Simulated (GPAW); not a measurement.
# A GW run on KF (Carobbiite) in GPAW, with inputs changed

Aim: change inputs of a GW run on KF (Carobbiite) and see what moves.

Program: GPAW 26.7.0. Level of theory: PBE and many-body steps on it, plane waves. Results are calculated unless marked as measured.

Most raw output is cut from this account.

### 1. The structure

The structure is cubic, space group Fm-3m (No. 225). The conventional cell has a = 5.344 Å, b = 5.344 Å, c = 5.344 Å, α = 90.00°, β = 90.00°, γ = 90.00°. Nearest to K lie 6 F at 2.67 Å. Nearest to F lie 6 K at 2.67 Å. Farther neighbours and most contacts between anions are not listed.

Coordinates:

```cif
data_structure
_symmetry_space_group_name_H-M 'P 1'
_symmetry_Int_Tables_number 1
_cell_length_a 3.7786
_cell_length_b 3.7786
_cell_length_c 3.7786
_cell_angle_alpha 60.000
_cell_angle_beta 60.000
_cell_angle_gamma 60.000
_cell_volume 38.15
loop_
_atom_site_label
_atom_site_type_symbol
_atom_site_fract_x
_atom_site_fract_y
_atom_site_fract_z
_atom_site_occupancy
K1 K 0.00000 0.00000 0.00000 1
F2 F 0.50000 0.50000 0.50000 1
```

The cell and positions come from the Crystallography Open Database and are kept as given unless a step says otherwise.

### 2. Base

This step: GPAW 26.7.0; G0W0 on PBE, plane waves, PAW.

G0W0 replaces the xc potential by the self-energy, built once from these orbitals. Only a window of levels is corrected, while the sums run over the empty bands that the input names.

Contents of run.py:

```python
import json
import numpy as np
from gpaw.mpi import world
from gpaw.response.g0w0 import G0W0

gw = G0W0('full.gpw',
    filename='gw',
    kpts=[0],
    bands=(6, 10),
    ecut=60,
    nbands=40,
    integrate_gamma='WS',
    ppa=True)
gw.calculate()
res = {mode: {k: v for k, v in r.items() if k != 'sigma_eskwn'}
       for mode, r in gw.all_results.items()}

if world.rank == 0:
    with open('result.json', 'w') as f:
        json.dump(res, f, default=lambda x: x.tolist())
```

The run is started by

```
> mpirun -n 4 gpaw python run.py
```

The job ended after 48 s (4 MPI ranks of Intel Xeon Platinum 8259CL at 2.50GHz (Skylake/Cascade Lake), shared host; peak memory 1.3 GiB; 3.2 min of CPU time).

Numbers from this step:

```yaml
g0w0_gap_on_the_points_computed: 9.726 eV
least_direct_g0w0_gap_on_the_computed_points: 9.726 eV
z_at_the_valence_top: 0.8200
z_at_the_conduction_bottom: 0.9033
starting_gap_on_the_mesh: 6.182 eV
k_of_the_valence_top: 0, 0, 0
k_of_the_conduction_bottom: 0, 0, 0
```

The gap on the mesh goes from 6.18 eV to 9.73 eV, a correction of +3.54 eV.

### 3. Fit frequency of the plasmon pole

run.py, as its differences from that of step 2:

```diff
@@ -9,6 +9,7 @@
     bands=(6, 10),
-    ecut=60,
-    nbands=40,
+    ecut=80,
+    nbands=61,
     integrate_gamma='WS',
-    ppa=True)
+    ppa=True,
+    E0=10.0)
 gw.calculate()
```

The run is started by

```
> mpirun -n 4 gpaw python run.py
```

Run time: 73 s. Hardware: 4 MPI ranks; peak memory 1.5 GiB.

Numbers from this step:

```yaml
g0w0_gap_on_the_points_computed: 9.520 eV
least_direct_g0w0_gap_on_the_computed_points: 9.520 eV
z_at_the_valence_top: 0.7920
z_at_the_conduction_bottom: 0.8892
starting_gap_on_the_mesh: 6.182 eV
k_of_the_valence_top: 0, 0, 0
k_of_the_conduction_bottom: 0, 0, 0
```

Against G0W0 in GPAW (6×6×6 mesh, 40 bands, screening to 60 eV, Godby-Needs plasmon pole), the gap moves by −0.206 eV.

### 4. Bands and relbands together

run.py, as its differences from that of step 3:

```diff
@@ -13,3 +13,3 @@
     ppa=True,
-    E0=10.0)
+    relbands=(-1, 1))
 gw.calculate()
```

The run is started by

```
> mpirun -n 4 gpaw python run.py
```

Run time: 14 s. Hardware: 4 MPI ranks; peak memory 0.58 GiB.

The run stopped with an error after 14 s.

The program's words: ValueError: Use bands or relbands!

The fault put into this input: bands and relbands together.

### 5. The runs together

Times are wall times on 4 MPI ranks of Intel Xeon Platinum 8259CL at 2.50GHz (Skylake/Cascade Lake), shared host, good to a factor of about two.

| run | mesh | bands | screening cutoff (eV) | DFT gap (eV) | gap on the mesh (eV) | direct (eV) | time |
| --- | --- | --- | --- | --- | --- | --- | --- |
| base | 6×6×6 | 40 | 60 | 6.182 | 9.726 | 9.726 | 48 s |
| fit frequency of the plasmon pole | 6×6×6 | 61 | 80 | 6.182 | 9.520 | 9.520 | 73 s |

### 6. Summary of results

```yaml
base: 9.726 eV
fit_frequency_of_the_plasmon_pole: 9.520 eV
known_limits: not at the basis limit
```

Fit frequency of the plasmon pole: −0.206 eV against base (keys changed: ecut_chi, nbands and E0; the shift is their joint effect). Bands and cutoff are finite, so the gap is not at the basis limit. The miss can reach some tenths of an eV and take either sign; the mesh is an error of its own. These stock PAW sets were not made for GW. In the G0W0 runs levels were corrected at 1 k point alone, so a gap called «on the mesh» is the least over those, and an edge elsewhere would be missed.

[Paths, hosts, dates, memory and timing lines, banners, echoed tables and standing remarks are left out of the program output.]

[Logs are printed without paths, hosts, clocks, repeated set-up lines and the standing remarks that a program may print on its own settings, such as how far it seeks lower states.]

[Runs of the session that timed out or met a known fault of the program may be left out.]

[Hosts, paths, dates, database ids (printed as entryN), source tags and the programs' standing remarks are cut or masked in the printed files.]
